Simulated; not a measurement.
# Optical spectrum of TiBr (model structure), level by level, part 2 of 2

How far do the settings move the optical read-outs of TiBr (model structure)? The cell was made here by substitution or stacking, whether or not such a phase is known.

DFT, PBE, plane-wave PAW, default files, scalar-relativistic, independent-particle optical response without local fields.

So far. Step 4 (Spin-orbit coupling): The strongest peak stays at 10.4 eV, at 8.9 times the base run's time.

## Step 6: Functional r2SCAN

r2SCAN is a meta-GGA; through the kinetic-energy density it tends to open gaps somewhat over a GGA.

This step: DFT, r2SCAN, plane-wave PAW, default files, scalar-relativistic, independent-particle optical response without local fields.

The input, input.yaml:

```yaml
crystal:
  lattice:
    - [3.3048834522, 2.9e-09, 0.0]
    - [-1.6524417286, 2.8621130247, 0.0]
    - [0.0, 0.0, 20.79]
  atoms:
    - { symbol: Br, position: [0.0, 0.0, 0.3607413016] }
    - { symbol: Br, position: [0.3333333333, 0.6666666667, 0.6392586984] }
    - { symbol: Ti, position: [0.0, 0.0, 0.5525860815] }
    - { symbol: Ti, position: [0.3333333333, 0.6666666667, 0.4474139185] }
kpoints:
  mp_grid: { grid: [12, 12, 1] }
scf:
  occupations: { method: fermi_dirac, width: 0.05 }
hamiltonian:
  xc: r2scan
  pseudopotentials: { kind: paw }
output:
  optics:
    e_range: [0, 12]
    de: 0.05
    sigma: 0.1
    drude_damping: 0.03
    nscf_kmesh: { grid: [21, 21, 1] }
    bands: { spectra_wanted_up_to: 12 }
```

On the command line:

```bash
$ dft run input.yaml --threads 4 --pin off --max-ram 8192MiB --backend cpu --events-out ev --progress --plain --runs-dir out
```

Numbers of over 12 decimals in the logs are rounded to 6 here.

Output:

```text
[...]
Crystal: 4 atoms, lattice volume = 196.652 Å³
Basis set: ecut = 500 eV, 4935 PW (Γ), exchange–correlation on 100×100×640 points (64 copies of the dense FFT grid, shifted against one another)
Bands: 23, of which v1, the nominal top of the filled ones, is band 19 counted from 1 (18 counted from 0)
[...]
k-points: 19 of 144
[...]
SCF 1 converged in 11 iterations: F = -10597.838543 eV  dr2 = 2.07e-12
[...]
SCF converged after 11 iterations
Free energy (F): -10597.838543 eV
[...]
Fermi energy:    1.809060 eV
[...]
(head of the table of spectra)
# intraband_term = drude
# n_periodic_directions = 2
[...]
# eps1_interband_at_0_completed(xx yy zz) = 48.455950 48.455950 7.420193
# k_sum = mesh_cells
# eps2_relative_error = 0.0030
# drude_weight_relative_error = 0.0121
# eps1_interband_at_0_relative_error = 0.0082
# f_sum_interband_n_eff(xx yy zz) = 27.884287 27.884287 28.354781
# f_sum_interband_n_eff_momentum_only(xx yy zz) = 21.643289 21.643289 21.958572
# fermi_ev = 1.808109
# fermi_mp_grid = 21 21 1
# fermi_mp_shift = 0 0 0
# occupation_method = fermi_dirac
# smearing_width_ev = 5e-2
# drude_damping_ev = 3e-2
[...]
# drude_plasma_energy_ev(xx yy zz) = 1.092312 1.092312 0.000000
# f_sum_intraband_n_eff(xx yy zz) = 0.170167 0.170167 0.000000
# f_sum_n_eff(xx yy zz) = 28.054454 28.054454 28.354781 of n_electrons = 38.000000
```

The job ended after 50 s (4 threads of Intel Xeon 6975P-C (Granite Rapids), shared host; peak memory 2 GiB; 3.3 min of CPU time).

Read-outs, printed or worked out from the files:

| Property | Result |
| --- | --- |
| strongest absorbance peak | 11.05 eV |
| peak absorbance | 25.14 % |
| bands summed | 63 |
| spectra valid up to | 18.75 eV |
| electrons in the f-sum | 28.05 |

The absorbance of the free sheet has structure finer than the step of the table below, so its rows give means over 0.25 eV, whole bins alone (the curve runs from 0.3 to 12 eV). Peaks (eV: height): base run 1.350: 18.4, 3.250: 20.3, 4.150: 13.6, 7.100: 13.5, 8.850: 16.5, 10.400: 23.4, 11.750: 15.2; functional r2SCAN 1.500: 17.0, 3.600: 20.6, 4.200: 12.2, 4.550: 13.7, 7.550: 13.4, 9.600: 16.5, 11.050: 25.1.

The runs together. Table of absorbance of the free sheet by photon energy; means over each step:

```
photon energy (eV)  base run (%)  functional r2SCAN (%)
              0.50          4.22                   3.54
              0.75          5.46                   3.56
              1.00          8.35                   7.84
              1.25          14.4                   10.4
              1.50          12.1                   15.8
              1.75          5.08                   8.90
              2.00          5.76                   4.84
              2.25          4.23                   4.38
              2.50          5.36                   3.71
              2.75          8.54                   5.69
              3.00          13.2                   7.77
              3.25          18.1                   10.1
              3.50          9.45                   15.8
              3.75          10.9                   12.3
              4.00          11.3                   9.03
              4.25          10.8                   10.7
              4.50          8.60                   11.8
              4.75          7.72                   8.60
              5.00          7.14                   8.36
              5.25          9.81                   7.25
              5.50          7.79                   8.07
              5.75          7.00                   9.31
              6.00          7.98                   6.74
              6.25          9.34                   6.08
              6.50          12.0                   7.29
              6.75          11.9                   9.27
              7.00          13.0                   11.7
              7.25          11.2                   11.7
              7.50          7.89                   12.8
              7.75          7.04                   10.9
              8.00          7.96                   8.04
              8.25          9.69                   6.74
              8.50          12.5                   7.57
              8.75          15.0                   8.49
              9.00          14.8                   9.43
              9.25          11.3                   11.9
              9.50          9.98                   15.1
              9.75          14.0                   13.8
             10.00          18.8                   10.4
             10.25          22.5                   10.3
             10.50          21.5                   13.9
             10.75          19.0                   19.0
             11.00          19.9                   24.6
             11.25          17.0                   22.1
             11.50          12.9                   20.9
             11.75          14.7                   20.7
```

Against step 3 (now r2SCAN, bands 63 and cutoff 500 eV), the peak absorbance goes from 23.4 % to 25.1 % and the strongest absorbance peak goes from 10.4 eV to 11.1 eV.

## Step 7: Functional LDA

The cell stays as it is, so only the potential changes with the functional.

This step: DFT, LDA, plane-wave PAW, default files, scalar-relativistic, independent-particle optical response without local fields.

Changes to input.yaml since step 6:

```diff
@@ -15,3 +15,3 @@
 hamiltonian:
-  xc: r2scan
+  xc: lda
   pseudopotentials: { kind: paw }
```

Output:

```text
[...]
Crystal: 4 atoms, lattice volume = 196.652 Å³
Basis set: ecut = 420 eV, 3885 PW (Γ)
Bands: 23, of which v1, the nominal top of the filled ones, is band 19 counted from 1 (18 counted from 0)
[...]
k-points: 19 of 144
[...]
SCF 1 converged in 10 iterations: F = -10291.328551 eV  dr2 = 3.95e-12
[...]
SCF converged after 10 iterations
Free energy (F): -10291.328551 eV
[...]
Fermi energy:    1.538576 eV
[...]
(head of the table of spectra)
# intraband_term = drude
# n_periodic_directions = 2
[...]
# eps1_interband_at_0_completed(xx yy zz) = 47.577499 47.577499 8.016191
# k_sum = mesh_cells
# eps2_relative_error = 0.0030
# drude_weight_relative_error = 0.0114
# eps1_interband_at_0_relative_error = 0.0078
# f_sum_interband_n_eff(xx yy zz) = 26.506435 26.506435 26.965477
# f_sum_interband_n_eff_momentum_only(xx yy zz) = 22.604552 22.604552 22.967048
# fermi_ev = 1.538043
# fermi_mp_grid = 21 21 1
# fermi_mp_shift = 0 0 0
# occupation_method = fermi_dirac
# smearing_width_ev = 5e-2
# drude_damping_ev = 3e-2
[...]
# drude_plasma_energy_ev(xx yy zz) = 1.099893 1.099893 0.000000
# f_sum_intraband_n_eff(xx yy zz) = 0.172538 0.172538 0.000000
# f_sum_n_eff(xx yy zz) = 26.678973 26.678973 26.965477 of n_electrons = 38.000000
```

It took 21 s on 4 threads; peak memory 1.6 GiB.

Numbers from this step:

* strongest absorbance peak: 10.07 eV
* peak absorbance: 22.17 %
* spectra valid up to: 18.24 eV
* electrons in the f-sum: 26.68

The absorbance of the free sheet has structure finer than the step of the table below, so its rows give means over 0.25 eV, whole bins alone (the curve runs from 0.3 to 12 eV). Peaks (eV: height): base run 1.350: 18.4, 3.250: 20.3, 4.150: 13.6, 7.100: 13.5, 8.850: 16.5, 10.400: 23.4, 11.750: 15.2; functional LDA 1.300: 18.5, 3.200: 20.1, 4.050: 14.0, 6.950: 13.1, 8.800: 16.2, 10.050: 22.1, 11.700: 14.8.

The runs together. Absorbance of the free sheet against photon energy; means over each step:

```
photon energy (eV)  base run (%)  functional LDA (%)
              0.50          4.22                4.43
              0.75          5.46                5.86
              1.00          8.35                8.49
              1.25          14.4                15.2
              1.50          12.1                10.9
              1.75          5.08                5.13
              2.00          5.76                6.07
              2.25          4.23                4.20
              2.50          5.36                5.98
              2.75          8.54                9.78
              3.00          13.2                15.8
              3.25          18.1                16.8
              3.50          9.45                8.82
              3.75          10.9                11.3
              4.00          11.3                12.4
              4.25          10.8                9.58
              4.50          8.60                8.67
              4.75          7.72                7.50
              5.00          7.14                7.65
              5.25          9.81                9.99
              5.50          7.79                7.55
              5.75          7.00                7.21
              6.00          7.98                8.89
              6.25          9.34                11.1
              6.50          12.0                12.5
              6.75          11.9                12.4
              7.00          13.0                12.7
              7.25          11.2                9.63
              7.50          7.89                7.58
              7.75          7.04                7.47
              8.00          7.96                8.74
              8.25          9.69                11.1
              8.50          12.5                13.6
              8.75          15.0                15.4
              9.00          14.8                13.6
              9.25          11.3                11.1
              9.50          9.98                10.1
              9.75          14.0                16.0
             10.00          18.8                21.1
             10.25          22.5                21.1
             10.50          21.5                19.8
             10.75          19.0                19.3
             11.00          19.9                19.5
             11.25          17.0                15.2
             11.50          12.9                12.6
             11.75          14.7                14.1
```

The strongest peak goes from 10.4 to 10.1 eV, at about the same cost.

## Step 8: Biaxial strain, x +4.0 %, y +4.0 %

How does the response follow a deformation of the cell?

This step: DFT, PBE, plane-wave PAW, default files, scalar-relativistic, independent-particle optical response without local fields.

Changes to input.yaml since step 7:

```diff
@@ -2,4 +2,4 @@
   lattice:
-    - [3.3048834522, 2.9e-09, 0.0]
-    - [-1.6524417286, 2.8621130247, 0.0]
+    - [3.4370787903, 3.0e-09, 0.0]
+    - [-1.7185393978, 2.9765975457, 0.0]
     - [0.0, 0.0, 20.79]
@@ -15,3 +15,3 @@
 hamiltonian:
-  xc: lda
+  xc: pbe
   pseudopotentials: { kind: paw }
```

Output:

```text
[...]
Crystal: 4 atoms, lattice volume = 212.698 Å³
Basis set: ecut = 420 eV, 4113 PW (Γ)
Bands: 23, of which v1, the nominal top of the filled ones, is band 19 counted from 1 (18 counted from 0)
[...]
k-points: 19 of 144
[...]
SCF 1 converged in 10 iterations: F = -10568.518719 eV  dr2 = 3.56e-12
[...]
SCF converged after 10 iterations
Free energy (F): -10568.518719 eV
[...]
Fermi energy:    1.279561 eV
[...]
(head of the table of spectra)
# intraband_term = drude
# n_periodic_directions = 2
[...]
# eps1_interband_at_0_completed(xx yy zz) = 56.484709 56.484709 7.738389
# k_sum = mesh_cells
# eps2_relative_error = 0.0028
# drude_weight_relative_error = 0.0097
# eps1_interband_at_0_relative_error = 0.0054
# f_sum_interband_n_eff(xx yy zz) = 26.524834 26.524834 26.904671
# f_sum_interband_n_eff_momentum_only(xx yy zz) = 22.562112 22.562112 22.867264
# fermi_ev = 1.279551
# fermi_mp_grid = 21 21 1
# fermi_mp_shift = 0 0 0
# occupation_method = fermi_dirac
# smearing_width_ev = 5e-2
# drude_damping_ev = 3e-2
[...]
# drude_plasma_energy_ev(xx yy zz) = 0.930753 0.930753 0.000000
# f_sum_intraband_n_eff(xx yy zz) = 0.133635 0.133635 0.000000
# f_sum_n_eff(xx yy zz) = 26.658468 26.658468 26.904671 of n_electrons = 38.000000
```

Elapsed: 23 s, on 4 threads; peak memory 1.6 GiB; 90 s of CPU time.

Read-outs, printed or worked out from the files:

```
strongest absorbance peak                           : 2.961 eV
peak absorbance                                     : 20.52 %
bands summed                                        : 66
spectra valid up to                                 : 18.51 eV
program's estimate of the k-sum error in Im epsilon : 0.28 %
electrons in the f-sum                              : 26.66
```

The atoms keep their fractional positions in the strained cell; they aren't relaxed.

The absorbance of the free sheet has structure finer than the step of the table below, so its rows give means over 0.25 eV, whole bins alone (the curve runs from 0.3 to 12 eV). Peaks (eV: height): base run 1.350: 18.4, 3.250: 20.3, 4.150: 13.6, 7.100: 13.5, 8.850: 16.5, 10.400: 23.4, 11.750: 15.2; biaxial strain, x +4.0 %, y +4.0 % 1.200: 14.5, 2.950: 20.4, 6.100: 12.8, 6.650: 13.3, 8.700: 13.2, 10.300: 20.3, 10.950: 18.2.

The runs together. Table of absorbance of the free sheet by photon energy; means over each step:

```
photon energy (eV)  base run (%)  biaxial strain, x +4.0 %, y +4.0 % (%)
              0.50          4.22                                    3.50
              0.75          5.46                                    6.91
              1.00          8.35                                    11.0
              1.25          14.4                                    13.6
              1.50          12.1                                    7.21
              1.75          5.08                                    3.85
              2.00          5.76                                    4.28
              2.25          4.23                                    4.67
              2.50          5.36                                    6.27
              2.75          8.54                                    11.6
              3.00          13.2                                    16.8
              3.25          18.1                                    9.27
              3.50          9.45                                    8.90
              3.75          10.9                                    11.0
              4.00          11.3                                    7.86
              4.25          10.8                                    7.09
              4.50          8.60                                    8.13
              4.75          7.72                                    7.35
              5.00          7.14                                    9.63
              5.25          9.81                                    9.02
              5.50          7.79                                    7.31
              5.75          7.00                                    7.99
              6.00          7.98                                    11.0
              6.25          9.34                                    10.8
              6.50          12.0                                    12.2
              6.75          11.9                                    11.1
              7.00          13.0                                    7.41
              7.25          11.2                                    6.76
              7.50          7.89                                    7.26
              7.75          7.04                                    8.59
              8.00          7.96                                    9.26
              8.25          9.69                                    10.3
              8.50          12.5                                    12.0
              8.75          15.0                                    12.9
              9.00          14.8                                    11.1
              9.25          11.3                                    9.80
              9.50          9.98                                    12.6
              9.75          14.0                                    16.3
             10.00          18.8                                    18.5
             10.25          22.5                                    19.6
             10.50          21.5                                    17.0
             10.75          19.0                                    16.7
             11.00          19.9                                    17.0
             11.25          17.0                                    13.1
             11.50          12.9                                    13.8
             11.75          14.7                                    13.3
```

The strongest peak, at 10.4 eV before, now lies at 2.96 eV (another peak of like height takes the lead), at about the same cost.

## Step 9: Outcome

| Property | Result |
| --- | --- |
| strongest absorbance peak | 10.4 eV |
| peak absorbance | 23.4 % |

In words: In the base run the highest peak of the absorbance, the carriers’ rise at the lowest energies apart, is 23.4 % of normally incident light, at 10.39 eV (E ∥ x, up to 12 eV). The carriers' damping of 0.03 eV is typed, not computed; it shapes the response at the lowest energies. The run has no spin polarisation; magnetic order or correlation, untested here, could change the spectrum. In the base run the cell is 20.8 Å high, and the in-plane polarisability is (ε − 1) times that height over 4π; a run in another cell uses its own height. Bands touch or overlap by little at this level, so the carriers are few and their weight hangs on smearing, mesh and functional. The Fermi-Dirac width of 0.05 eV acts as an electron temperature of 580 K in the carriers' term.

[Logs are printed without paths, hosts, clocks, repeated set-up lines and the standing remarks that a program may print on its own settings, such as how far it seeks lower states.]

[Hosts, paths, dates, database ids (printed as entryN), source tags and the programs' standing remarks are cut or masked in the printed files.]
